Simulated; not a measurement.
## Second-order optical response of ZnSe (Stilleite)

How strongly does ZnSe (Stilleite) double the frequency of light?

Method: DFT, PBE, plane-wave PAW, default files, scalar-relativistic, independent-particle optical response without local fields.

Most raw output is cut from this account.

### Step 1. Set-up

The structure is cubic, space group F-43m (No. 216). The conventional cell has a = 5.668 Å, b = 5.668 Å, c = 5.668 Å, α = 90.00°, β = 90.00°, γ = 90.00°. Nearest to Se lie 4 Zn at 2.45 Å. Zn has 4 Se at 2.45 Å nearest. Farther neighbours and most contacts between anions are not listed.

As a file:

```cif
data_structure
_symmetry_space_group_name_H-M 'P 1'
_symmetry_Int_Tables_number 1
_cell_length_a 4.0076
_cell_length_b 4.0076
_cell_length_c 4.0076
_cell_angle_alpha 60.000
_cell_angle_beta 60.000
_cell_angle_gamma 60.000
_cell_volume 45.51
loop_
_atom_site_label
_atom_site_type_symbol
_atom_site_fract_x
_atom_site_fract_y
_atom_site_fract_z
_atom_site_occupancy
Se1 Se 0.75000 0.75000 0.75000 1
Zn2 Zn 0.00000 0.00000 0.00000 1
```

### Step 2. Ground state and bands

First the ground state: is it a metal or has it a gap?

This step: DFT, PBE, plane-wave PAW, default files, scalar-relativistic, ground state.

input.yaml reads:

```yaml
crystal:
  lattice:
    - [0.0, 2.8338, 2.8338]
    - [2.8338, 0.0, 2.8338]
    - [2.8338, 2.8338, 0.0]
  atoms:
    - { symbol: Se, position: [0.75, 0.75, 0.75] }
    - { symbol: Zn, position: [0.0, 0.0, 0.0] }
kpoints:
  mp_grid: { grid: [7, 7, 7] }
  band_path:
    path:
      - [[0.0, 0.0, 0.0], [0.5, 0.0, 0.5], [0.5, 0.25, 0.75], [0.375, 0.375, 0.75], [0.0, 0.0, 0.0], [0.5, 0.5, 0.5], [0.625, 0.25, 0.625], [0.5, 0.25, 0.75], [0.5, 0.5, 0.5], [0.375, 0.375, 0.75]]
      - [[0.625, 0.25, 0.625], [0.5, 0.0, 0.5]]
    npoints: 6
scf:
  occupations: { method: fermi_dirac, width: 0.05 }
  n_extra_bands: 6
hamiltonian:
  xc: pbe
  pseudopotentials: { kind: paw }
output:
  forces: true
  stress: true
  populations: true
  write_bands: true
  write_density: true
  write_potential: true
  elf: true
  volumetric_format: npy
```

Command:

```sh
$ dft run input.yaml --threads 4 --pin off --max-ram 8192MiB --backend cpu --events-out ev --progress --plain --runs-dir out
```

The job ended after 3 s (4 threads of Intel Xeon Platinum 8488C (Sapphire Rapids), shared host; peak memory 0.44 GiB; 4.2 s of CPU time).

Read-outs, printed or worked out from the files:

| Item | Value |
| --- | --- |
| free energy | -8789.5250 eV |
| Fermi energy | 7.454 eV |
| gap by band count | 1.288 eV |
| electrons | 28 |
| symmetry operations | 24 |
| pressure | 2.109 GPa |
| volume | 45.51 Å³ |
| gap on the path | 1.288 eV |
| least direct gap on the path | 1.288 eV |

There is a gap, 1.29 eV on the path. The cell is left with a pressure of 2.1 GPa, as it stands unrelaxed at this level.

### Step 3. Spectrum

The spectrum is a sum over vertical transitions between filled and empty bands at the fixed density, so many empty bands are needed.

This step: DFT, PBE, plane-wave PAW, default files, scalar-relativistic, independent-particle optical response without local fields.

input.yaml, the sections that differ from step 2:

```yaml
kpoints:
  mp_grid: { grid: [7, 7, 7] }
scf:
  occupations: { method: fixed }
output:
  optics:
    e_range: [0, 22]
    de: 0.05
    sigma: 0.15
    nscf_kmesh: { grid: [12, 12, 12] }
    bands: { spectra_wanted_up_to: 22 }
# crystal, hamiltonian: as in step 2
```

It took 9 s on 4 threads; peak memory 0.86 GiB.

Read-outs, printed or worked out from the files:

| Item | Value |
| --- | --- |
| electronic dielectric constant ε∞, mean over x, y and z (by symmetry where fewer were run) | 7.658 |
| absorption onset, first axis (α over 10⁴ cm⁻¹, or the direct gap if that lies higher) | 1.345 eV |
| main peak of Im epsilon, first axis | 5.391 eV |
| centre of weight of the strongest loss peak in the window | 16.73 eV |
| photocurrent from vertical transitions in a film 500 nm thick on a perfect mirror (two passes), AM1.5G, no front reflection, all carriers collected | 33.60 mA/cm² |
| least direct gap on the mesh | 1.288 eV |
| bands summed | 40 |
| spectra valid up to | 34.19 eV |
| program's estimate of the k-sum error in Im epsilon | 0.07 % |
| electrons in the f-sum | 10.85 |

The Im ε, any direction has structure finer than the step of the table below, so its rows give means over 1 eV, whole bins alone (the curve runs from 0 to 22 eV). Peaks (eV: height): 5.4: 21.1, 7.0: 9.48.

Table of Im ε, any direction by photon energy; means over each step:

```tsv
photon energy (eV)	Im ε, any direction
1	0.142
2	1.36
3	3.52
4	7.02
5	10.7
6	9.86
7	7.81
8	5.07
9	2.79
10	2.22
11	1.46
12	1.18
13	0.882
14	0.604
15	0.493
16	0.509
17	0.436
18	0.358
19	0.385
20	0.361
21	0.329
```

### Step 4. Second-order susceptibility

The static χ(2) follows from first-order wave functions by the 2n+1 theorem, local fields included.

This step: DFT, PBE, plane-wave PAW, default files, scalar-relativistic, static second-order response by perturbation theory.

input.yaml, the sections that differ from step 3:

```yaml
dielectric:
  raman: true
# crystal, kpoints, scf, hamiltonian: as in step 3
# output: removed
```

The job ended after 76 s (4 threads; peak memory 1.3 GiB).

Numbers from this step:

| Quantity | Value |
| --- | --- |
| largest chi(2) component at low energy | 70.22 pm/V |

Static second-order susceptibility; symmetry ties some of these components together. Chi2, by row:

```tsv
component	χ(2) (pm/V)	d (pm/V)
xyz	-70.22	-35.11
```

### Step 5. Outcome

| Property | Result |
| --- | --- |
| gap on the path | 1.29 eV |
| least direct gap on the path | 1.29 eV |
| electronic dielectric constant ε∞, mean over x, y and z (by symmetry where fewer were run) (independent particles) | 7.66 |
| absorption onset, first axis (α over 10⁴ cm⁻¹, or the direct gap if that lies higher) | 1.35 eV |
| main peak of Im epsilon, first axis | 5.39 eV |
| centre of weight of the strongest loss peak in the window, first axis | 16.7 eV |
| photocurrent from vertical transitions in a film 500 nm thick on a perfect mirror (two passes), AM1.5G, no front reflection, all carriers collected | 33.6 mA/cm² |
| largest chi(2) component at low energy (second-order susceptibility) | 70.2 pm/V |

What this shows: The largest component at low energy is 70.2 pm/V. In the base spectrum excitons and phonon-assisted transitions are missing, and so are local fields; PBE gaps are as a rule too small, which pulls the onset down and ε∞ up. In the base run ε includes the program's bounded estimate of what the bands above those summed add.

[Logs are printed without paths, hosts, clocks, repeated set-up lines and the standing remarks that a program may print on its own settings, such as how far it seeks lower states.]

[Hosts, paths, dates, database ids (printed as entryN), source tags and the programs' standing remarks are cut or masked in the printed files.]
